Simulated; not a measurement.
**GaN: what the settings do to the optical spectrum**

How far do the settings move the optical read-outs of GaN? The cell comes from an older database entry, whose edges can differ from later determinations, mostly by under a per cent.

Main program and level: unnamed code; DFT, PBE, plane-wave PAW, default files, scalar-relativistic, independent-particle optical response without local fields.

Report form: the programs' logs are mostly left out.

The database entry behind the starting cell differs from later determinations by our own check (about 0.3 % short, ideal inner coordinate), so it need not match the best structure at ambient conditions.

In doubt: masses and optical values from hybrid runs of this build are listed as unsure, which bears on optical spectra.

### 1. The structure

Symmetry: P6_3mc, No. 186, hexagonal system. Conventional cell: a = 3.180 Å, b = 3.180 Å, c = 5.166 Å, α = 90.00°, β = 90.00°, γ = 120.00°. Nearest to Ga lie 4 N at 1.94 to 1.95 Å. N has 4 Ga at 1.94 to 1.95 Å nearest. Farther neighbours and most contacts between anions are not listed.

### 2. Spectrum

With the density converged, the vertical transitions are summed over the zone.

input.yaml reads:

```yaml
crystal:
  lattice:
    - [3.18, 0.0, 0.0]
    - [-1.59, 2.753960784, 0.0]
    - [0.0, 0.0, 5.166]
  atoms:
    - { symbol: Ga, position: [0.6666666667, 0.3333333333, 0.5] }
    - { symbol: Ga, position: [0.3333333333, 0.6666666667, 0.0] }
    - { symbol: "N", position: [0.6666666667, 0.3333333333, 0.875] }
    - { symbol: "N", position: [0.3333333333, 0.6666666667, 0.375] }
kpoints:
  mp_grid: { grid: [8, 8, 5] }
scf:
  occupations: { method: fixed }
hamiltonian:
  xc: pbe
  pseudopotentials: { kind: paw }
output:
  optics:
    e_range: [0, 20]
    de: 0.05
    sigma: 0.1
    nscf_kmesh: { grid: [9, 9, 5] }
    bands: { spectra_wanted_up_to: 20 }
```

The run is started by

```
$ dft run input.yaml --threads 4 --pin off --max-ram 8192MiB --backend cpu --events-out ev --progress --plain --runs-dir out
```

Elapsed: 26 s, on 4 threads of Intel Xeon Platinum 8488C (Sapphire Rapids), shared host; peak memory 0.81 GiB.

Read-outs, printed or worked out from the files:

| Quantity | Value |
| --- | --- |
| electronic dielectric constant ε∞, mean over x, y and z (by symmetry where fewer were run) | 5.919 |
| absorption onset, first axis (α over 10⁴ cm⁻¹, or the direct gap if that lies higher) | 1.985 eV |
| main peak of Im epsilon, first axis | 7.874 eV |
| photocurrent from vertical transitions in a film 500 nm thick on a perfect mirror (two passes), AM1.5G, no front reflection, all carriers collected | 14.52 mA/cm² |
| least direct gap on the mesh | 1.964 eV |
| bands summed | 44 |
| spectra valid up to | 32.30 eV |
| program's estimate of the k-sum error in Im epsilon | 0.07 % |
| electrons in the f-sum | 16.01 |

The Im ε has structure finer than the step of the table below, so its rows give means over 1 eV, whole bins alone (the curve runs from 0 to 20 eV). Peaks (eV: height): E ∥ x or y 6.6: 8.32, 7.8: 9.02, 9.1: 7.44, 11.0: 7.56; E ∥ z 5.8: 9.69, 7.8: 8.80, 9.8: 6.80, 10.8: 11.1, 11.5: 9.20.

The Im ε by photon energy; means over each step:

| photon energy (eV) | E ∥ x or y | E ∥ z |
| --- | --- | --- |
| 1 | 0 | 0 |
| 2 | 0.425 | 0.388 |
| 3 | 1.27 | 1.38 |
| 4 | 1.53 | 1.74 |
| 5 | 2.46 | 2.42 |
| 6 | 6.14 | 7.95 |
| 7 | 6.84 | 7.15 |
| 8 | 7.67 | 6.69 |
| 9 | 6.16 | 4.11 |
| 10 | 5.10 | 4.92 |
| 11 | 6.53 | 8.55 |
| 12 | 5.14 | 5.02 |
| 13 | 2.38 | 1.99 |
| 14 | 1.81 | 1.66 |
| 15 | 1.23 | 1.52 |
| 16 | 0.854 | 0.935 |
| 17 | 0.821 | 0.654 |
| 18 | 0.703 | 0.638 |
| 19 | 0.631 | 0.591 |

### 3. Base functional on a coarse mesh, 7×7×4

To tell the functional's effect from that of the sum over k, the base functional is repeated as a sum at the points of a coarse mesh.

input.yaml, the sections that differ from step 2:

```yaml
kpoints:
  mp_grid: { grid: [5, 5, 3] }
scf:
  occupations: { method: fixed }
  n_extra_bands: 16
output:
  optics:
    e_range: [0, 12]
    de: 0.05
    sigma: 0.2
    nscf_kmesh: { grid: [7, 7, 4] }
    kdotp_interpolation: "off"
    bands: scf
# crystal, hamiltonian: as in step 2
```

The job ended after 1.4 s (4 threads; peak memory 0.37 GiB; 4.3 s of CPU time).

This step gave:

```
electronic dielectric constant ε∞, mean over x, y and z (by symmetry where fewer were run) : 6.026
least direct gap on the mesh                                                               : 1.961 eV
bands summed                                                                               : 34
spectra valid up to                                                                        : 21.24 eV
electrons in the f-sum                                                                     : 13.84
```

The sum runs over mesh points 0.33 Å⁻¹ apart with no interpolation, so peaks are partly noise of the mesh, and static values can be far off.

The runs together, line E ∥ x or y. The Im ε, E ∥ x or y by photon energy; read off at these points:

| photon energy (eV) | base run | base functional on a coarse mesh, 7×7×4 |
| --- | --- | --- |
| 1.00 | 0 | 0 |
| 1.50 | 0 | 0.0174 |
| 2.00 | 0.307 | 3.38 |
| 2.50 | 1.08 | 0.00245 |
| 3.00 | 1.29 | 0.239 |
| 3.50 | 1.40 | 2.70 |
| 4.00 | 1.52 | 0.449 |
| 4.50 | 1.70 | 1.92 |
| 5.00 | 2.15 | 1.66 |
| 5.50 | 4.61 | 6.40 |
| 5.70 | 6.64 | 5.26 |
| 6.00 | 6.00 | 2.79 |
| 6.50 | 7.93 | 12.1 |
| 6.60 | 8.32 | 12.5 |
| 7.00 | 6.45 | 5.22 |
| 7.50 | 6.27 | 3.61 |
| 7.80 | 8.77 | 12.0 |
| 7.85 | 9.02 | 11.7 |
| 8.00 | 8.70 | 9.61 |
| 8.50 | 5.30 | 4.19 |
| 9.00 | 7.38 | 5.37 |
| 9.50 | 6.25 | 5.26 |
| 10.00 | 4.92 | 8.12 |
| 10.50 | 4.26 | 3.33 |
| 11.00 | 7.56 | 7.68 |
| 11.50 | 6.78 | 5.26 |
| 12.00 | 4.98 | 4.83 |
| 12.50 | 3.44 | - |
| 13.00 | 2.24 | - |
| 13.50 | 1.96 | - |
| 14.00 | 1.91 | - |
| 14.50 | 1.53 | - |
| 15.00 | 1.21 | - |
| 15.50 | 1.05 | - |
| 16.00 | 0.845 | - |
| 16.50 | 0.733 | - |
| 17.00 | 0.978 | - |
| 17.50 | 0.687 | - |
| 18.00 | 0.722 | - |
| 18.50 | 0.682 | - |
| 19.00 | 0.633 | - |
| 19.50 | 0.545 | - |
| 20.00 | 0.516 | - |

ε∞ goes from 5.92 to 6.03 and the least direct gap stays at 1.96 eV, in 5.4 % of the base run's time. The lines are 0.2 eV wide here and 0.1 eV there, which moves peaks by itself. This run lacks the estimate for the higher bands; the summed bands alone gave 5.82 in the other.

### 4. Hybrid HSE06

A hybrid functional mixes in exact exchange, which opens the gap towards quasiparticle values at a higher cost.

This step: DFT, HSE06, plane-wave PAW, default files, scalar-relativistic, independent-particle optical response without local fields.

Edit input.yaml of step 3 so:

```diff
@@ -16,3 +16,3 @@
 hamiltonian:
-  xc: pbe
+  xc: hse06
   pseudopotentials: { kind: paw }
@@ -24,3 +24,2 @@
     nscf_kmesh: { grid: [7, 7, 4] }
-    kdotp_interpolation: "off"
     bands: scf
```

Run time: 5 min. Hardware: 4 threads; peak memory 0.89 GiB; 19 min of CPU time.

This step gave:

- electronic dielectric constant ε∞, mean over x, y and z (by symmetry where fewer were run): 4.629
- least direct gap on the mesh: 3.240 eV
- spectra valid up to: 17.60 eV
- electrons in the f-sum: 15.41

The sum runs over mesh points 0.33 Å⁻¹ apart with no interpolation, so peaks are partly noise of the mesh and static values carry its error.

The Im ε, E ∥ x or y has structure finer than the step of the table below, so its rows give means over 0.25 eV, whole bins alone (the curve runs from 0 to 12 eV). Peaks (eV: height): yardstick 3.350: 4.42, 5.350: 6.97, 6.550: 12.6, 7.800: 12.0, 9.200: 8.16, 9.900: 8.77, 10.900: 7.80; hybrid HSE06 4.650: 3.32, 5.650: 2.57, 6.850: 6.39, 8.000: 9.07, 9.250: 9.86, 10.950: 7.82, 11.550: 8.37.

The runs together, line E ∥ x or y. Table of Im ε, E ∥ x or y by photon energy; means over each step:

| photon energy (eV) | yardstick | hybrid HSE06 |
| --- | --- | --- |
| 1.25 | 1.3e-4 | 0 |
| 1.50 | 0.0511 | 0 |
| 1.75 | 1.33 | 0 |
| 2.00 | 2.96 | 0 |
| 2.25 | 0.631 | 0 |
| 2.50 | 0.0106 | 2.7e-5 |
| 2.75 | 0.00447 | 0.0148 |
| 3.00 | 0.409 | 0.520 |
| 3.25 | 3.20 | 1.52 |
| 3.50 | 2.66 | 0.426 |
| 3.75 | 0.239 | 0.00974 |
| 4.00 | 0.623 | 0.00112 |
| 4.25 | 2.68 | 0.163 |
| 4.50 | 2.02 | 1.96 |
| 4.75 | 1.59 | 2.43 |
| 5.00 | 2.01 | 0.319 |
| 5.25 | 5.75 | 0.125 |
| 5.50 | 6.39 | 1.51 |
| 5.75 | 4.96 | 2.19 |
| 6.00 | 2.83 | 1.20 |
| 6.25 | 4.04 | 1.16 |
| 6.50 | 11.4 | 2.09 |
| 6.75 | 10.3 | 5.41 |
| 7.00 | 5.66 | 5.23 |
| 7.25 | 4.50 | 3.15 |
| 7.50 | 4.39 | 2.67 |
| 7.75 | 10.7 | 4.58 |
| 8.00 | 9.64 | 8.69 |
| 8.25 | 5.80 | 8.52 |
| 8.50 | 4.27 | 6.47 |
| 8.75 | 4.28 | 4.14 |
| 9.00 | 5.53 | 4.30 |
| 9.25 | 7.69 | 9.04 |
| 9.50 | 5.63 | 7.34 |
| 9.75 | 7.43 | 6.15 |
| 10.00 | 7.86 | 3.73 |
| 10.25 | 4.05 | 3.76 |
| 10.50 | 3.57 | 4.19 |
| 10.75 | 6.79 | 5.56 |
| 11.00 | 7.63 | 6.83 |
| 11.25 | 6.66 | 4.43 |
| 11.50 | 5.46 | 7.63 |
| 11.75 | 6.00 | 6.42 |

Against “base functional on a coarse mesh, 7×7×4”: ε∞ goes from 6.03 to 4.63 and the least direct gap goes from 1.96 to 3.24 eV, at 213 times that run's time.

### 5. Functional LDA

The cell stays as it is, so only the potential changes with the functional.

This step: DFT, LDA, plane-wave PAW, default files, scalar-relativistic, independent-particle optical response without local fields.

Edit input.yaml of step 4 so:

```diff
@@ -11,8 +11,7 @@
 kpoints:
-  mp_grid: { grid: [5, 5, 3] }
+  mp_grid: { grid: [8, 8, 5] }
 scf:
   occupations: { method: fixed }
-  n_extra_bands: 16
 hamiltonian:
-  xc: hse06
+  xc: lda
   pseudopotentials: { kind: paw }
@@ -20,6 +19,6 @@
   optics:
-    e_range: [0, 12]
+    e_range: [0, 20]
     de: 0.05
-    sigma: 0.2
-    nscf_kmesh: { grid: [7, 7, 4] }
-    bands: scf
+    sigma: 0.1
+    nscf_kmesh: { grid: [9, 9, 5] }
+    bands: { spectra_wanted_up_to: 20 }
```

Wall time 26 s (4 threads); peak memory 0.8 GiB; 1.7 min of CPU time.

This step gave:

```
electronic dielectric constant ε∞, mean over x, y and z (by symmetry where fewer were run)                                                          : 6.025
absorption onset, first axis (α over 10⁴ cm⁻¹, or the direct gap if that lies higher)                                                               : 1.994 eV
main peak of Im epsilon, first axis                                                                                                                 : 7.742 eV
photocurrent from vertical transitions in a film 500 nm thick on a perfect mirror (two passes), AM1.5G, no front reflection, all carriers collected : 14.34 mA/cm²
least direct gap on the mesh                                                                                                                        : 1.973 eV
bands summed                                                                                                                                        : 44
spectra valid up to                                                                                                                                 : 32.20 eV
program's estimate of the k-sum error in Im epsilon                                                                                                 : 0.06 %
electrons in the f-sum                                                                                                                              : 16.01
```

The Im ε, E ∥ x or y has structure finer than the step of the table below, so its rows give means over 0.5 eV, whole bins alone (the curve runs from 0 to 20 eV). Peaks (eV: height): base run 6.60: 8.32, 7.85: 9.02, 9.05: 7.44, 11.00: 7.56; functional LDA 6.50: 8.73, 7.75: 9.48, 8.90: 7.52, 10.85: 7.55.

The runs together, line E ∥ x or y. Table of Im ε, E ∥ x or y by photon energy; means over each step:

| photon energy (eV) | base run | functional LDA |
| --- | --- | --- |
| 1.5 | 1.6e-5 | 1.0e-5 |
| 2.0 | 0.358 | 0.345 |
| 2.5 | 1.07 | 1.07 |
| 3.0 | 1.28 | 1.29 |
| 3.5 | 1.40 | 1.41 |
| 4.0 | 1.52 | 1.54 |
| 4.5 | 1.71 | 1.76 |
| 5.0 | 2.20 | 2.41 |
| 5.5 | 4.80 | 5.52 |
| 6.0 | 6.02 | 5.97 |
| 6.5 | 7.35 | 8.03 |
| 7.0 | 6.63 | 6.54 |
| 7.5 | 6.59 | 7.67 |
| 8.0 | 8.59 | 8.41 |
| 8.5 | 5.65 | 5.70 |
| 9.0 | 6.71 | 6.99 |
| 9.5 | 6.32 | 6.28 |
| 10.0 | 4.97 | 4.58 |
| 10.5 | 4.60 | 5.33 |
| 11.0 | 6.97 | 7.33 |
| 11.5 | 6.84 | 6.45 |
| 12.0 | 5.08 | 4.56 |
| 12.5 | 3.38 | 3.02 |
| 13.0 | 2.26 | 2.19 |
| 13.5 | 1.97 | 1.92 |
| 14.0 | 1.86 | 1.81 |
| 14.5 | 1.52 | 1.42 |
| 15.0 | 1.21 | 1.15 |
| 15.5 | 1.04 | 0.988 |
| 16.0 | 0.840 | 0.786 |
| 16.5 | 0.750 | 0.810 |
| 17.0 | 0.907 | 0.835 |
| 17.5 | 0.701 | 0.658 |
| 18.0 | 0.715 | 0.699 |
| 18.5 | 0.687 | 0.700 |
| 19.0 | 0.638 | 0.632 |
| 19.5 | 0.548 | 0.560 |

ε∞ goes from 5.92 to 6.03, the least direct gap goes from 1.96 to 1.97 eV, the onset stays at 1.99 eV and the main peak goes from 7.87 to 7.74 eV, at about the same cost.

### 6. Functional r2SCAN

The geometry of step 2 again, with the functional and the cutoff changed.

One rung up from the GGA: a meta-GGA.

This step: DFT, r2SCAN, plane-wave PAW, default files, scalar-relativistic, independent-particle optical response without local fields.

Edit input.yaml of step 5 so:

```diff
@@ -15,3 +15,3 @@
 hamiltonian:
-  xc: lda
+  xc: r2scan
   pseudopotentials: { kind: paw }
```

Total energies of two functionals don't compare. The cutoff isn't typed and follows the default for these files.

Elapsed: 32 s, on 4 threads; peak memory 0.94 GiB; 2.1 min of CPU time.

Numbers from this step:

```
electronic dielectric constant ε∞, mean over x, y and z (by symmetry where fewer were run)                                                          : 5.347
absorption onset, first axis (α over 10⁴ cm⁻¹, or the direct gap if that lies higher)                                                               : 2.401 eV
main peak of Im epsilon, first axis                                                                                                                 : 8.440 eV
photocurrent from vertical transitions in a film 500 nm thick on a perfect mirror (two passes), AM1.5G, no front reflection, all carriers collected : 7.249 mA/cm²
least direct gap on the mesh                                                                                                                        : 2.383 eV
spectra valid up to                                                                                                                                 : 33.63 eV
electrons in the f-sum                                                                                                                              : 16.67
```

The Im ε, E ∥ x or y has structure finer than the step of the table below, so its rows give means over 1 eV, whole bins alone (the curve runs from 0 to 20 eV). Peaks (eV: height): base run 6.6: 8.32, 7.8: 9.02, 9.1: 7.44, 11.0: 7.56; functional r2SCAN 7.2: 7.66, 8.4: 8.09, 9.7: 6.80, 11.7: 7.17.

The runs together, line E ∥ x or y. The Im ε, E ∥ x or y by photon energy; means over each step:

| photon energy (eV) | base run | functional r2SCAN |
| --- | --- | --- |
| 1 | 0 | 0 |
| 2 | 0.425 | 0.0458 |
| 3 | 1.27 | 0.923 |
| 4 | 1.53 | 1.25 |
| 5 | 2.46 | 1.56 |
| 6 | 6.14 | 4.04 |
| 7 | 6.84 | 6.34 |
| 8 | 7.67 | 6.46 |
| 9 | 6.16 | 6.07 |
| 10 | 5.10 | 6.11 |
| 11 | 6.53 | 4.56 |
| 12 | 5.14 | 6.54 |
| 13 | 2.38 | 4.00 |
| 14 | 1.81 | 2.09 |
| 15 | 1.23 | 1.67 |
| 16 | 0.854 | 1.14 |
| 17 | 0.821 | 0.800 |
| 18 | 0.703 | 0.792 |
| 19 | 0.631 | 0.685 |

ε∞ goes from 5.92 to 5.35, the least direct gap goes from 1.96 to 2.38 eV, the onset goes from 1.99 to 2.40 eV and the main peak goes from 7.87 to 8.44 eV, at about the same cost.

### 7. Static response with local fields, r2SCAN

Perturbation theory gives the static response with local fields and the functional's kernel, and it needs no empty bands.

This step: DFT, r2SCAN, plane-wave PAW, default files, scalar-relativistic, static field response by perturbation theory with local fields.

Edit input.yaml of step 6 so:

```diff
@@ -17,8 +17,2 @@
   pseudopotentials: { kind: paw }
-output:
-  optics:
-    e_range: [0, 20]
-    de: 0.05
-    sigma: 0.1
-    nscf_kmesh: { grid: [9, 9, 5] }
-    bands: { spectra_wanted_up_to: 20 }
+dielectric: {}
```

Wall time 43 s (4 threads); peak memory 1.1 GiB.

Numbers from this step:

* electronic dielectric constant ε∞, mean over x, y and z (by symmetry where fewer were run): 5.400

ε∞ with local fields:

```
5.36 0.00 0.00
0.00 5.36 0.00
0.00 0.00 5.48
```

Diagonal elements. Born, by row:

| atom | Z*xx (e) | Z*yy (e) | Z*zz (e) |
| --- | --- | --- | --- |
| Ga1 | 2.63 | 2.63 | 2.755 |
| Ga2 | 2.63 | 2.63 | 2.755 |
| N3 | -2.63 | -2.63 | -2.755 |
| N4 | -2.63 | -2.63 | -2.755 |

The principal values of the ε∞ with local fields are 5.36, 5.36 and 5.48.

### 8. The ladder

Missteps, static runs and runs along another axis are left out of this table.

Times are for 4 threads of Intel Xeon Platinum 8488C (Sapphire Rapids), shared host. Results by setting:

| no. | run | electronic dielectric constant ε∞, mean over x, y and z (by symmetry where fewer were run) | least direct gap on the mesh (eV) | time | memory (GiB) |
| --- | --- | --- | --- | --- | --- |
| 1 | spectrum | 5.919 | 1.964 | 26 s | 0.81 |
| 2 | base functional on a coarse mesh, 7×7×4 (k not converged) | 6.026 | 1.961 | 1.4 s | 0.37 |
| 3 | hybrid HSE06 (k not converged) | 4.629 | 3.240 | 5 min | 0.89 |
| 4 | functional LDA | 6.025 | 1.973 | 26 s | 0.80 |
| 5 | functional r2SCAN | 5.347 | 2.383 | 32 s | 0.94 |

### 9. What came out

```
electronic dielectric constant ε∞, mean over x, y and z (by symmetry where fewer were run) (independent particles)                                  : 5.92
absorption onset, first axis (α over 10⁴ cm⁻¹, or the direct gap if that lies higher)                                                               : 1.99 eV
main peak of Im epsilon, first axis                                                                                                                 : 7.87 eV
photocurrent from vertical transitions in a film 500 nm thick on a perfect mirror (two passes), AM1.5G, no front reflection, all carriers collected : 14.5 mA/cm²
electronic dielectric constant ε∞, mean over x, y and z (by symmetry where fewer were run) (static response with local fields, r2SCAN)              : 5.40
```

What this shows: ε∞ moves most in “hybrid HSE06, against base functional on a coarse mesh, 7×7×4” (-23 %), “functional r2SCAN” (-10 %) and “functional LDA” (+2 %). The absorption coefficient passes 10⁴ cm⁻¹ at 1.99 eV, inside the visible range. Across the runs of step 8 the electronic dielectric constant ε∞, mean over x, y and z (by symmetry where fewer were run) runs from 4.63 (hybrid HSE06 (k not converged)) to 6.03 (base functional on a coarse mesh, 7×7×4 (k not converged)), while the wall time spans a factor of 213. In the base spectrum excitons and phonon-assisted transitions are missing, and so are local fields; PBE gaps are as a rule too small, which pulls the onset down and ε∞ up. In the base run ε includes the program's bounded estimate of what the bands above those summed add.

[Logs are printed without paths, hosts, clocks, repeated set-up lines and the standing remarks that a program may print on its own settings, such as how far it seeks lower states.]

[Hosts, paths, dates, database ids (printed as entryN), source tags and the programs' standing remarks are cut or masked in the printed files.]
